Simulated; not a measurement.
# V4GaS8 (F-43m): from the cell to its phonons, part 2 of 3

The cell of V4GaS8 (F-43m) is at rest. What are its phonons? After the zone centre comes a 2×2×2 q mesh on a 6×6×6 k mesh.

DFT PBEsol, scalar-relativistic, plane waves, PAW; PAW set soft_1.

So far. Step 2 (Linear response at the zone centre): Before it was imposed, the acoustic sum rule was missed by 1.9e-4 eV/Å². Small misses are needed for a sound result but don't prove that mesh and cutoff are converged. The lowest optical mode is real, 111 cm⁻¹.

### 3. Phonons on a q mesh

Stability and thermal properties need the whole zone. Linear response on a 2×2×2 q mesh gives force constants as far as a supercell of that size would.

Input file input.yaml:

```yaml
crystal:
  lattice:
    - [0.0, 4.7537408654, 4.7537408654]
    - [4.7537408654, 0.0, 4.7537408654]
    - [4.7537408654, 4.7537408654, 0.0]
  atoms:
    - { symbol: V, position: [0.6039072338, 0.6039072338, 0.6039072338] }
    - { symbol: V, position: [0.1882782986, 0.6039072338, 0.6039072338] }
    - { symbol: V, position: [0.6039072338, 0.6039072338, 0.1882782986] }
    - { symbol: V, position: [0.6039072338, 0.1882782986, 0.6039072338] }
    - { symbol: Ga, position: [0.0, 0.0, 0.0] }
    - { symbol: S, position: [0.3694842378, 0.3694842378, 0.3694842378] }
    - { symbol: S, position: [0.8915472866, 0.3694842378, 0.3694842378] }
    - { symbol: S, position: [0.3694842378, 0.3694842378, 0.8915472866] }
    - { symbol: S, position: [0.3694842378, 0.8915472866, 0.3694842378] }
    - { symbol: S, position: [0.862428067, 0.862428067, 0.862428067] }
    - { symbol: S, position: [0.4127157989, 0.862428067, 0.862428067] }
    - { symbol: S, position: [0.862428067, 0.862428067, 0.4127157989] }
    - { symbol: S, position: [0.862428067, 0.4127157989, 0.862428067] }
kpoints:
  mp_grid: { grid: [6, 6, 6] }
hamiltonian:
  xc: pbesol
  pseudopotentials: { kind: paw, paw: { folder: soft_1 }, xc_functional: pbe }
scf:
  occupations: { method: methfessel_paxton, width: 0.2 }
output:
  eigenvalues: true
phonons:
  method: dfpt
  qmesh: [2, 2, 2]
  temperatures: { t_max: 1000, t_step: 50 }
  qpath:
    path:
      - [[0.0, 0.0, 0.0], [0.5, 0.0, 0.5], [0.5, 0.25, 0.75], [0.375, 0.375, 0.75], [0.0, 0.0, 0.0], [0.5, 0.5, 0.5], [0.625, 0.25, 0.625], [0.5, 0.25, 0.75], [0.5, 0.5, 0.5], [0.375, 0.375, 0.75]]
      - [[0.625, 0.25, 0.625], [0.5, 0.0, 0.5]]
    npoints: 10
```

Started as:

```
$ dft run input.yaml --threads 16 --pin off --max-ram 61440MiB --backend cuda --events-out ev --progress --plain --runs-dir out --max-vram 78GiB
```

Numbers of over 12 decimals in the logs are rounded to 6 here.

The program printed:

```text
[...]
Crystal: 13 atoms, lattice volume = 214.851 Å³
Basis set: ecut = 420 eV, 4279 PW (Γ), exchange–correlation on 90×90×90 points (8 copies of the dense FFT grid, shifted against one another)
Bands: 70, of which v1, the nominal top of the filled ones, is band 57 counted from 1 (56 counted from 0)
Symmetry: 24 space group operations
k-points: 16 of 216 (time reversal used)
[...]
SCF iter   1: F=—  HF=-22390.821884 eV  |F-HF|=—  |Δ(HF+E_count)|=         —  Δρ=1.73e-1  dr2=1.61e2  ethr=3.10e-3  ⟨swp⟩=6.4  Hψ=4905  notcnv=0
[...]
SCF iter   6: F=—  HF=-22376.554961 eV  |F-HF|=—  |Δ(HF+E_count)|=   2.45e-2  S|Δr|=    0.00e0  Δρ=1.84e-3  dr2=1.19e-2  ethr=4.07e-5  ⟨swp⟩=2.0  Hψ=1930  notcnv=0  defer=71
[...]
SCF iter  15: F=—  HF=-22376.553291 eV  |F-HF|=—  |Δ(HF+E_count)|=  3.64e-12  S|Δr|=    0.00e0  Δρ=1.11e-7  dr2=2.03e-11  ethr=1.00e-12  ⟨swp⟩=2.0  Hψ=1121  notcnv=0  defer=71
[...]
SCF iter  17: F=-22376.553291 eV  HF=-22376.553291 eV  |F-HF|=3.64e-12  |Δ(HF+E_count)|=  4.00e-11  S|Δr|=    0.00e0  Δρ=1.88e-8  dr2=9.77e-13  ethr=1.00e-12  ⟨swp⟩=5.9  Hψ=4388  notcnv=0
SCF 1 converged in 17 iterations: F = -22376.553291 eV  dr2 = 9.77e-13
[...]
SCF converged after 17 iterations
[...]
k-point 1: bands = [... 53 lower, 8.9138, 9.1810, 9.1810, 10.0401, 10.0401, 10.0763, 11.3650, 11.3650, ... 1 higher]
  k-point 2: bands = [... 53 lower, 8.7862, 9.3507, 9.3507, 10.0554, 10.0554, 10.1077, 11.3117, 11.3202, ... 1 higher]
  k-point 15: bands = [... 53 lower, 9.1769, 9.4817, 9.5554, 9.8141, 10.1463, 10.1746, 11.1973, 11.2844, ... 1 higher]
[...]
ASR residual: 1.461e-4 → 0.000e0 eV/Å²; symmetrization residual: 8.911e-10 eV/Å²
[...]
--- Phonons (arbitrary-q DFPT): 3 irreducible q on the 2×2×2 mesh ---
  q = [0.0000, 0.0000, 0.0000] (star 1, of the zone-centre solve; hermiticity 1.21e-10, symmetrization 1.02e-12): 0.00 0.00 0.00 110.61 110.61 110.61 150.14 150.14 150.14 173.33 173.33 173.33 196.63 196.63 234.48 234.48 234.48 259.66 259.66 296.39 296.39 296.39 326.64 341.44 341.44 341.44 346.64 346.64 346.64 350.00 350.00 363.51 363.51 363.51 392.81 432.30 454.12 454.12 454.12
  q = [0.0000, 0.0000, -0.5000] (star 4, 10 solved perturbations in 812 linear systems a pass and spin channel, the states on 32 of 216 k-point pairs; hermiticity 1.52e-10, symmetrization 2.09e-12): 79.54 79.54 110.25 110.25 121.34 121.34 127.40 140.29 155.10 163.66 163.66 176.84 202.93 202.93 241.55 247.25 250.14 250.14 261.24 261.24 287.04 287.04 329.38 338.00 338.94 340.77 340.77 342.21 342.21 348.35 348.35 364.68 366.09 366.09 401.17 423.72 448.14 448.14 461.46
[...]
sum rule: each row above includes the acoustic sum rule's correction from the zone centre's row sums; it moved no ω² by more than (1.68 cm⁻¹)²
  mesh force constants: q→R imaginary residual 2.48e-17; ASR residual 1.461e-4 → 0.000e0 eV/Å²; symmetrization residual 1.421e-14 eV/Å²
  interpolated dispersion: 102 rows × 39 modes
  density of states and harmonic sums: on the 12×12×12 q-mesh, interpolated from the force constants of a 2×2×2 supercell (no non-analytic term)
  largest difference from the sums on the solved wave vectors: F 9.18e-2 eV, S 1.24e-4 and C_V 3.22e-5 eV/K
  zero-point energy: 0.643993 eV/cell   skipped modes (ω ≤ 0): 3   left out of the sums: 4.45e-5 of the cell's modes: C_V's classical limit lies that fraction below 3 k_B per atom; for a crystal, a wire or a layer, F and S can be off by more, and a phonons.interpolated_qmesh denser along its periods is the remedy for the sampling
```

The job ended after 9.6 s (1 × NVIDIA GB200 with 16 threads of Arm Neoverse V2, shared host; peak memory 3 GiB; 35 s of CPU time).

Numbers from this step:

| Quantity | Value |
| --- | --- |
| sum-rule residual before enforcement | 1.46e-4 eV/Å² |
| lowest frequency on the path | 0 cm⁻¹ |
| highest frequency on the path or at a solved wavevector | 461.5 cm⁻¹ |
| mean frequency | 266.4 cm⁻¹ |
| Debye temperature (second moment) | 536 K |
| logarithmic mean frequency | 238.7 cm⁻¹ |
| lowest mode on the q mesh (acoustic modes at Γ apart) | 79.54 cm⁻¹ |
| zero-point energy per atom | 49.54 meV |
| heat capacity at 300 K | 21.47 J/(mol atoms K) |
| vibrational entropy at 300 K | 23.43 J/(mol atoms K) |
| edges of the widest gap between branches, on path and mesh | 296.4, 324.5 cm⁻¹ |

Frequencies (cm⁻¹) solved at each irreducible wavevector; negative means imaginary. Frequencies by wavevector, by row:

```
q in reciprocal lattice units  star  mode 1  mode 2  mode 3  mode 4  mode 37  mode 38  mode 39
                        0 0 0     1       0       0       0   110.6    454.1    454.1    454.1
                     0 0 -0.5     4    79.5    79.5   110.2   110.2    448.1    448.1    461.5
                  0 -0.5 -0.5     3    92.3    92.3   107.7   107.7    451.8    451.8    452.9
```

Interpolated from a 2×2×2 q mesh. The phonon branches at the labelled points (cm⁻¹):

```
    point  branch 1  branch 2  branch 3  branch 4  branch 36  branch 37  branch 38  branch 39
        Γ         0         0         0       111        432        454        454        454
  halfway        55        55        97       117        426        453        453        454
        X        92        92       108       108        421        452        452        453
  halfway        94        98       108       111        421        450        452        455
        W        96       106       108       116        420        448        452        456
  halfway        96       104       104       116        421        449        452        456
        K        98        99       102       115        421        450        450        457
  halfway        58        60        99       115        426        449        453        458
        Γ         0         0         0       111        432        454        454        454
  halfway        47        47        87       114        428        451        451        458
        L        80        80       110       110        424        448        448        462
  halfway        86        91       108       109        422        448        449        460
        U        98        99       102       115        421        450        450        457
  halfway        96       104       104       116        421        449        452        456
        W        96       106       108       116        420        448        452        456
  halfway        88        94       106       111        422        448        450        459
        L        80        80       110       110        424        448        448        462
  halfway        86        91       108       109        422        448        449        460
        K        98        99       102       115        421        450        450        457
jump to U        98        99       102       115        421        450        450        457
  halfway        94        95       106       111        421        451        451        455
        X        92        92       108       108        421        452        452        453
```

The phonon density of states has structure finer than the step of the table below, so its rows give means over 20 cm⁻¹, whole bins alone (the curve runs from 2.5 to 462 cm⁻¹). Peaks (cm⁻¹: height): 112.5: 0.199, 142.5: 0.192, 242.5: 0.248, 262.5: 0.219, 342.5: 0.676, 367.5: 0.369, 452.5: 0.238.

Tetrahedra on a 12×12×12 mesh, mean over bins of 5 cm-1. Interpolated from a 2×2×2 q mesh. Phonon density of states against wavenumber; means over each step:

```
wavenumber (cm⁻¹)  phonon density of states (1/cm⁻¹/cell)
               20                                 0.00195
               40                                 0.00805
               60                                  0.0201
               80                                  0.0482
              100                                  0.0611
              120                                   0.159
              140                                   0.140
              160                                  0.0998
              180                                  0.0654
              200                                  0.0926
              220                                 0.00377
              240                                   0.140
              260                                   0.144
              280                                  0.0933
              300                                  0.0219
              320                                  0.0346
              340                                   0.377
              360                                   0.165
              380                                  0.0233
              400                                  0.0496
              420                                  0.0470
              440                                  0.0511
```

The partial phonon density of states has structure finer than the step of the table below, so its rows give means over 10 cm⁻¹, whole bins alone (the curve runs from -10 to 485 cm⁻¹). Peaks (cm⁻¹: height): Ga 120.8: 0.0365, 142.6: 0.0350, 164.4: 0.0250, 201.8: 0.0115, 341.9: 0.0110, 366.8: 0.0341, 401.1: 0.0104; S 145.7: 0.0761, 245.4: 0.199, 285.9: 0.147, 341.9: 0.302, 363.7: 0.196, 401.1: 0.0798, 450.9: 0.151; V 117.7: 0.0821, 201.8: 0.0609, 341.9: 0.235, 450.9: 0.0788.

Phonopy on the run's constants, 11x11x11 mesh, Gaussian sigma 3.5 cm-1. Interpolated from a 2×2×2 q mesh. Partial phonon density of states against wavenumber; means over each step; values in 1/cm⁻¹/cell:

```
wavenumber (cm⁻¹)       Ga        S        V
                0   2.4e-5   8.8e-5   7.2e-5
               10   5.3e-5   1.9e-4   1.5e-4
               20   2.5e-4   9.5e-4   7.6e-4
               30   6.5e-4  0.00237  0.00193
               40   1.0e-3  0.00367  0.00302
               50  0.00161  0.00593  0.00497
               60  0.00264  0.00986  0.00846
               70  0.00352   0.0138   0.0122
               80  0.00522   0.0221   0.0204
               90  0.00566   0.0259   0.0270
              100  0.00469   0.0202   0.0224
              110   0.0202   0.0529   0.0568
              120   0.0349   0.0653   0.0733
              130   0.0301   0.0416   0.0459
              140   0.0326   0.0628   0.0603
              150   0.0155   0.0491   0.0410
              160   0.0204   0.0490   0.0392
              170   0.0207   0.0392   0.0305
              180   0.0120   0.0273   0.0257
              190  0.00633   0.0275   0.0323
              200   0.0101   0.0467   0.0555
              210  0.00394   0.0178   0.0201
              220   7.3e-5   4.1e-4   4.0e-4
              230   3.8e-5   0.0154  0.00230
              240   5.3e-4    0.136   0.0133
              250  0.00193    0.171   0.0146
              260  0.00147    0.147   0.0101
              270   9.5e-4   0.0706  0.00530
              280   9.6e-4   0.0856  0.00882
              290  0.00202   0.0929   0.0100
              300   4.0e-4  0.00885  0.00109
              310   3.0e-6   1.2e-4   8.4e-5
              320   3.1e-4   0.0140   0.0120
              330  0.00217   0.0730   0.0544
              340  0.00906    0.247    0.188
              350  0.00310    0.167    0.121
              360   0.0136    0.115   0.0284
              370   0.0190    0.108   0.0190
              380   5.7e-4  0.00296   4.9e-4
              390   5.6e-4  0.00675   1.8e-4
              400  0.00751   0.0595   9.2e-4
              410  0.00298   0.0234  0.00106
              420   1.1e-4   0.0454   0.0153
              430   4.8e-5   0.0262  0.00863
              440   2.2e-6   0.0138  0.00705
              450   1.8e-5    0.118   0.0616
              460   7.9e-6   0.0633   0.0318
              470        0  0.00309  0.00152
              480        0   1.2e-6   8.0e-7
```

Harmonic thermodynamic functions per atom, from the density of states. Interpolated from a 2×2×2 q mesh. Thermodynamic functions, by row:

```
T (K)  F_vib (meV/atom)  S (J/mol-atom/K)  C_V (J/mol-atom/K)
    0             49.54                 0                   0
   50             49.36             1.286               3.214
  100             47.67             5.534               9.768
  200             36.78             15.33               18.21
  300             16.53             23.43               21.47
  400            -11.19             29.82               22.87
  500            -44.87             35.01               23.58
  600            -83.47             39.35               23.98
  700            -126.2             43.06               24.23
  800            -172.6             46.31               24.39
  900            -222.1             49.19               24.51
 1000            -274.4             51.78               24.59
```

Harmonic mean-square displacement, third of the trace. Interpolated from a 2×2×2 q mesh. Mean square displacements, by row:

```
T (K)  V1 U_eq (Å²)  V2 U_eq (Å²)  V3 U_eq (Å²)  V4 U_eq (Å²)  Ga5 U_eq (Å²)  S6 U_eq (Å²)  S7 U_eq (Å²)  S8 U_eq (Å²)  S9 U_eq (Å²)  S10 U_eq (Å²)  S11 U_eq (Å²)  S12 U_eq (Å²)  S13 U_eq (Å²)
    0       0.00178       0.00178       0.00178       0.00178        0.00163       0.00235       0.00235       0.00235       0.00235        0.00223        0.00223        0.00223        0.00223
  100       0.00259       0.00259       0.00259       0.00259        0.00246       0.00318       0.00318       0.00318       0.00318        0.00287        0.00287        0.00287        0.00287
  300       0.00606       0.00606       0.00606       0.00606        0.00601       0.00694       0.00694       0.00694       0.00694        0.00595        0.00595        0.00595        0.00595
  600       0.01173       0.01173       0.01173       0.01173        0.01174       0.01328       0.01328       0.01328       0.01328        0.01129        0.01129        0.01129        0.01129
```

Symmetry leaves 3 wavevectors to solve. The lowest mode among them, the acoustic zeros apart, lies at q = (0, 0, -0.5) and is real, 79.5 cm⁻¹.

### 4. Another isotope, element Ga, natural mass 69.723 amu

An isotope changes the mass and not the force constants, so no new electronic calculation is needed; the shifts show which modes move this element.

(Continued in part 3 of 3.)

[Logs are printed without paths, hosts, clocks, repeated set-up lines and the standing remarks that a program may print on its own settings, such as how far it seeks lower states.]

[Hosts, paths, dates, database ids (printed as entryN), source tags and the programs' standing remarks are cut or masked in the printed files.]
